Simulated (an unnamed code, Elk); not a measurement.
## HfSeS (model structure): second-harmonic generation and kin

Wanted: χ(2) of HfSeS (model structure) below and across the gap. The structure is a model built here, which may or may not match a known phase. The cell is first relaxed with the unnamed code.

Main program and level: Elk 11.2.3 (patched build); DFT, PBE, all-electron APW+lo, Dirac cores, scalar-relativistic bands, independent-particle optical response without local fields.

### Step 1. The structure

The cell holds 3 atoms: 1 Hf, 1 Se and 1 S. Cell: a = 3.750 Å, b = 6.495 Å, c = 29.795 Å, α = 90.0°, β = 90.0°, γ = 150.0°. All Zr replaced by Hf in a single layer of ZrSeS. Vacuum lies along c. The height across the vacuum is the one that the program set for its solve, not the one typed.

### Step 2. Relaxation

Spectra hang on bond lengths, so the cell is first brought to its minimum.

This step: DFT, PBE, plane-wave PAW, default files, scalar-relativistic, relaxation (unnamed code).

The input, input.yaml:

```yaml
crystal:
  lattice:
    - [3.7500238291, 2.9e-09, 0.0]
    - [-5.6250357461, 3.2476158965, 0.0]
    - [0.0, 0.0, 18.99728789]
  atoms:
    - { symbol: Hf, position: [0.0, 0.0, 0.49384164] }
    - { symbol: Se, position: [0.0, 0.6666666667, 0.57888726] }
    - { symbol: S, position: [0.0, 0.3333333333, 0.42111274] }
  periodic: [true, true, false]
kpoints:
  mp_grid: { grid: [12, 12, 1] }
scf:
  occupations: { method: fermi_dirac, width: 0.05 }
hamiltonian:
  xc: pbe
output:
  forces: true
  stress: true
relax:
  f_tol: 0.02
  max_steps: 50
  cell: {}
```

On the command line:

```console
$ dft run input.yaml --threads 4 --pin off --max-ram 8192MiB --backend cpu --events-out ev --progress --plain --runs-dir out
```

Numbers of over 12 decimals in the logs are rounded to 6 here.

The program printed:

```text
[...]
F+E_penalty+E_count = -22096.87025583 eV   max|allowed force component| = 2.474e-4 eV/Å   (the final SCF, on the basis selected at the relaxed cell)
  cell:  # Å, volume = 355.4063 Å³
    - [3.711322, 2.834944955252902e-9, 0]
    - [-5.566983, 3.214099, 0]
    - [0, 0, 29.794576]
  atoms:
    - { symbol: Hf, position: [0, 0, 0.314845] }
    - { symbol: Se, position: [-1.1102230246251565e-16, 0.666667, 0.369470] }
    - { symbol: S, position: [0, 0.333333, 0.268172] }
[key lines of the parts left out:]
SCF converged after 7 iterations
Free energy (F): -22096.870256 eV
Fermi energy:    -5.408603 eV
P = ½ c Tr σ = -0.0026 N/m
```

Elapsed: 20 s, on 4 threads of Arm Neoverse V2, shared host; peak memory 0.76 GiB.

With the open boundary the program solves in a cell lengthened to 29.8 Å along the normal; volumes below are of that cell.

The steps of the relaxation:

```
step  energy less that of the first step (eV)  largest force component (eV/Å)  volume (Å³)
   1                                   0.0000                          0.0925       362.86
   2                                  -0.0075                          0.0669       355.74
   3                                  -0.0072                          0.0868       354.51
   4                                  -0.0078                          0.0003       355.41
  5*                                  -0.0076                          0.0002       355.41
```

Relaxation steps marked * repeat the geometry before them on a plane-wave basis chosen anew for their cell, so energy and pressure can jump there. Relaxation step 3 was tried and not accepted.

Forces are held to the 6 operations that the run works with; a distortion that breaks them can't arise in this run.

```
cell as run  before  after  change
      a (Å)   3.750  3.711  -1.0 %
      b (Å)   6.495  6.428  -1.0 %
```

The atoms that moved most (Å, along periodic axes as changes of fractional coordinates times the final cell, across vacuum about the mean position):

```
atom     dx     dy      dz  length
 Se2  0.000  0.000   0.011   0.011
  S3  0.000  0.000  -0.010   0.010
```

The relaxed structure:

```xyz
3
Lattice="3.7113 0.0000 0.0000 -5.5670 3.2141 0.0000 0.0000 0.0000 29.7946" Properties=species:S:1:pos:R:3
Hf    0.0000    0.0000    9.3807
Se   -3.7113    2.1427   11.0082
S    -1.8557    1.0714    7.9901
```

The relaxation ends with a largest force component of 2.5e-4 eV/Å.

### Step 3. Ground state

The self-consistent density comes first; it also tells whether there is a gap, which decides the occupations and the need for a Drude term.

This step: DFT, PBE, all-electron APW+lo, Dirac cores, scalar-relativistic bands, ground state (Elk 11.2.3 (patched build)).

The cell differs from the one that the last finished run ended in (c 29.795 → 18.997 Å).

The input, elk.in:

```
tasks
  0
  120

xctype
  20

nempty
  30

lorbcnd
  .true.

rgkmax
  7.0

swidth
  0.0018375

maxscl
  100

epsengy
  1e-05

sppath
  './'

avec
  7.013382425748 0.000000005319 0.000000000000
  -10.520073643228 6.073767339175 0.000000000000
  0.000000000000 0.000000000000 35.899671222770

atoms
  3
  'Hf.in'
  1
  1.000000000000 0.000000000000 0.493763621900   0.000 0.000 0.000
  'Se.in'
  1
  1.000000000000 0.666666666667 0.579435666100   0.000 0.000 0.000
  'S.in'
  1
  1.000000000000 0.333333333333 0.420564333900   0.000 0.000 0.000

ngridk
  30 30 1
```

On the command line:

```console
$ OMP_NUM_THREADS=4 elk
```

The program printed:

```text
┌─────────────────────────┐
│ Elk code version 11.2.3 │
└─────────────────────────┘

All units are atomic (Hartree, Bohr, etc.)

┌─────────────────────────────────────────────────┐
│ Ground-state run starting from atomic densities │
└─────────────────────────────────────────────────┘

Lattice vectors :
   7.013382426      0.5319000000E-08   0.000000000
  -10.52007364       6.073767339       0.000000000
   0.000000000       0.000000000       35.89967122

Reciprocal lattice vectors :
  0.8958851689       1.551718633      -0.000000000
[...]
muffin-tins (core leakage)
  species : 1 (Hf)
[...]
species : 2 (Se)
   atom 1                    :    32.51743050     (  0.6643012260E-04)
  species : 3 (S)
   atom 1                    :    14.28442871     (  0.1358534576E-03)
 total in muffin-tins        :    116.7550569
 total calculated charge     :    121.9985165
 total charge                :    122.0000000
 error                       :   0.1483521076E-02

┌──────────────────────────────┐
│ Self-consistent loop stopped │
└──────────────────────────────┘

Warning : core states of species 3 leak from the muffin-tin :   0.1358534576E-03

Wrote STATE.OUT
[key lines of the parts left out:]
total energy                :     -17927.421624998
```

Read-outs, printed or worked out from the files:

| Item | Value |
| --- | --- |
| total energy | -17927 Ha |
| Fermi energy | -2.016 eV |
| DOS at the Fermi level | 2.49e-4 states/eV/cell |
| gap on the k-mesh | 0.8404 eV |
| direct gap on the mesh | 1.638 eV |

There is a gap, 0.84 eV on this mesh (points off the mesh can give less).

### Step 4. Independent particles

The spectrum is a sum over vertical transitions between filled and empty bands at the fixed density, so many empty bands are needed.

This step: DFT, PBE, all-electron APW+lo, Dirac cores, scalar-relativistic bands, independent-particle optical response without local fields (Elk 11.2.3 (patched build)).

Changes to elk.in since step 3:

```diff
@@ -1,4 +1,7 @@
 tasks
-  0
-  120
+  121
+
+optcomp
+  1 1
+  3 3
 
@@ -17,9 +20,7 @@
 swidth
-  0.0018375
+  0.0036749
 
-maxscl
-  100
-
-epsengy
-  1e-05
+wplot
+  400 100 0
+  0.0 0.55124
```

On the command line:

```console
$ OMP_NUM_THREADS=4 elk
```

The program printed:

```text
┌─────────────────────────────────┐
│ Elk code version 11.2.3 started │
└─────────────────────────────────┘

Info(readinput): the functional depends on the density's gradient
 muffin-tin radial points multiplied by    2.00000
 (not where nrmtscf is given)

┌────────────────────┐
│ Current task : 121 │
└────────────────────┘
Info(checkmt): changed muffin-tin radius of species 1 (Hf) from   2.8000 to   2.6539
Info(checkmt): changed muffin-tin radius of species 2 (Se) from   2.4000 to   2.3809
Info(checkmt): changed muffin-tin radius of species 3 (S) from   2.2000 to   2.1019

Info(findsymcrys): atomic basis shift (lattice) :
   0.000000000       0.000000000      0.5062363781
See GEOMETRY.OUT for new atomic positions

Info(dielectric):
 dielectric tensor written to EPSILON_ij.OUT
 optical conductivity written to SIGMA_ij.OUT
 for components
  i = 1, j = 1
  i = 3, j = 3

┌──────────────────┐
│ Elk code stopped │
└──────────────────┘
```

Read-outs, printed or worked out from the files:

* static polarisability along x: 5.667 Å
* strongest absorbance peak: 2.136 eV
* peak absorbance: 16.91 %

The absorbance of the free sheet, E ∥ x has structure finer than the step of the table below, so its rows give means over 0.5 eV, whole bins alone (the curve runs from 0 to 15.0 eV). Peaks (eV: height): 2.14: 16.9, 6.15: 15.9, 12.11: 8.31.

Values under the direct gap are tails of Lorentzian lines. Table of absorbance of the free sheet, E ∥ x by photon energy; means over each step:

```
photon energy (eV)  absorbance of the free sheet, E ∥ x (%)
               0.5                                   0.0315
               1.0                                    0.182
               1.5                                     1.60
               2.0                                     11.6
               2.5                                     9.38
               3.0                                     4.61
               3.5                                     3.78
               4.0                                     4.96
               4.5                                     7.40
               5.0                                     11.6
               5.5                                     13.1
               6.0                                     14.8
               6.5                                     13.9
               7.0                                     12.7
               7.5                                     10.5
               8.0                                     10.5
               8.5                                     9.94
               9.0                                     9.43
               9.5                                     9.73
              10.0                                     8.71
              10.5                                     7.14
              11.0                                     6.12
              11.5                                     7.15
              12.0                                     7.47
              12.5                                     7.55
              13.0                                     6.55
              13.5                                     6.64
              14.0                                     5.97
              14.5                                     4.77
```

### Step 5. Second-harmonic generation

χ(2) couples two photons to one and vanishes in a crystal with a centre of inversion.

This step: DFT, PBE, all-electron APW+lo, Dirac cores, scalar-relativistic bands, independent-particle second-harmonic generation (Elk 11.2.3 (patched build)).

Changes to elk.in since step 4:

```diff
@@ -1,7 +1,8 @@
 tasks
-  121
+  125
 
 optcomp
-  1 1
-  3 3
+  1 1 2
+  1 1 3
+  3 1 1
 
@@ -20,7 +21,7 @@
 swidth
-  0.0036749
+  0.0018375
 
 wplot
-  400 100 0
-  0.0 0.55124
+  240 100 0
+  0.0 0.2205
```

On the command line:

```console
$ OMP_NUM_THREADS=4 elk
```

The program printed:

```text
┌─────────────────────────────────┐
│ Elk code version 11.2.3 started │
└─────────────────────────────────┘

Info(readinput): the functional depends on the density's gradient
 muffin-tin radial points multiplied by    2.00000
 (not where nrmtscf is given)

Info(elk): several copies of Elk may be running in this path
(this could be intentional, or result from a previous crash,
 or arise from an incorrect MPI compilation)

┌────────────────────┐
│ Current task : 125 │
└────────────────────┘
Info(checkmt): changed muffin-tin radius of species 1 (Hf) from   2.8000 to   2.6539
[...]
0.000000000       0.000000000      0.5062363781
See GEOMETRY.OUT for new atomic positions

Info(nonlinopt):
 Following the convention in Phys. Rev. B 48, 11705 (1993) and
 Phys. Rev. B 53, 10751 (1996), the second-order response
 functions χ_II(-2ω;ω,ω), η_II(-2ω;ω,ω) and i/2ω σ_II(-2ω;ω,ω)
 were written to the files CHI_II_2WWW_abc.OUT,
 ETA_II_2WWW_abc.OUT and SIGMA_II_2WWW_abc.OUT, respectively

 The total second-order response function χ(-2ω;ω,ω) was
 written to the file CHI_2WWW_abc.OUT

 This was done for Cartesian components :
  a = 1, b = 1, c = 2
  a = 1, b = 1, c = 3
  a = 3, b = 1, c = 1

┌──────────────────┐
│ Elk code stopped │
└──────────────────┘
```

Numbers from this step:

```
largest chi(2) component at low energy : 130.7 nm pm/V
largest chi(2) at a resonance          : 1039 nm pm/V
```

The |χ(2)(−2ω;ω,ω)| by pump photon energy; values in nm pm/V:

```
pump photon energy (eV)   xxy   xxz   zxx
                   0.25   139   141   135
                   0.50   179   185   160
                   0.75   312   349   233
                   1.00   862   890   385
                   1.25   617   601   661
                   1.50   516   338   560
                   1.75   654   462   426
                   2.00   564   241   430
                   2.25   172   134   299
                   2.50   115  25.7   258
                   2.75  27.0  38.5  89.9
                   3.00  22.7  20.3  24.2
                   3.25  59.0  46.0  78.3
                   3.50  43.4  51.9  77.2
                   3.75  55.2  21.1  50.2
                   4.00  69.7  46.3   117
                   4.25  51.9  34.6  32.9
                   4.50  64.1  30.4  99.1
                   4.75  29.4  28.8  56.3
                   5.00  17.8  25.2  27.8
                   5.25  16.1  17.4  28.5
                   5.50  14.8  9.23  25.4
                   5.75  5.54  25.7  39.5
```

### Step 6. Summary of results

```
static polarisability along x                                            : 5.67 Å
strongest absorbance peak                                                : 2.14 eV
peak absorbance                                                          : 16.9 %
largest chi(2) component at low energy (second-harmonic generation, xxz) : 131 nm pm/V
```

In words: The largest component at low energy is 131 nm pm/V; the highest resonance of the components run reaches 1039 nm pm/V on the program's fine grid, a height that hangs on mesh and broadening. Excitons and phonon-assisted transitions are missing, and so are local fields; PBE gaps are as a rule too small, which pulls the onset down and the polarisability up. Spin-orbit coupling is left out although heavy atoms are present. The sum runs over mesh points, so small or evenly spaced maxima can still be ripples of the mesh. In the base run the cell is 19.0 Å high, and the in-plane polarisability is (ε − 1) times that height over 4π; a run in another cell uses its own height. These are independent-particle sums without local fields or excitons, and a gap that is too small makes χ(2) too large. The scripts print values over the cell's volume; the tables give them times the cell height, 1.90 nm. Besides steps told in other documents, this task had 3 steps that ran out of time; those not told in a step above aren't shown.

[Machine, clock and banner lines and Python warnings are left out of the logs.]

[Logs are printed without paths, hosts, clocks, repeated set-up lines and the standing remarks that a program may print on its own settings, such as how far it seeks lower states.]

[Hosts, paths, dates, database ids (printed as entryN), source tags and the programs' standing remarks are cut or masked in the printed files.]
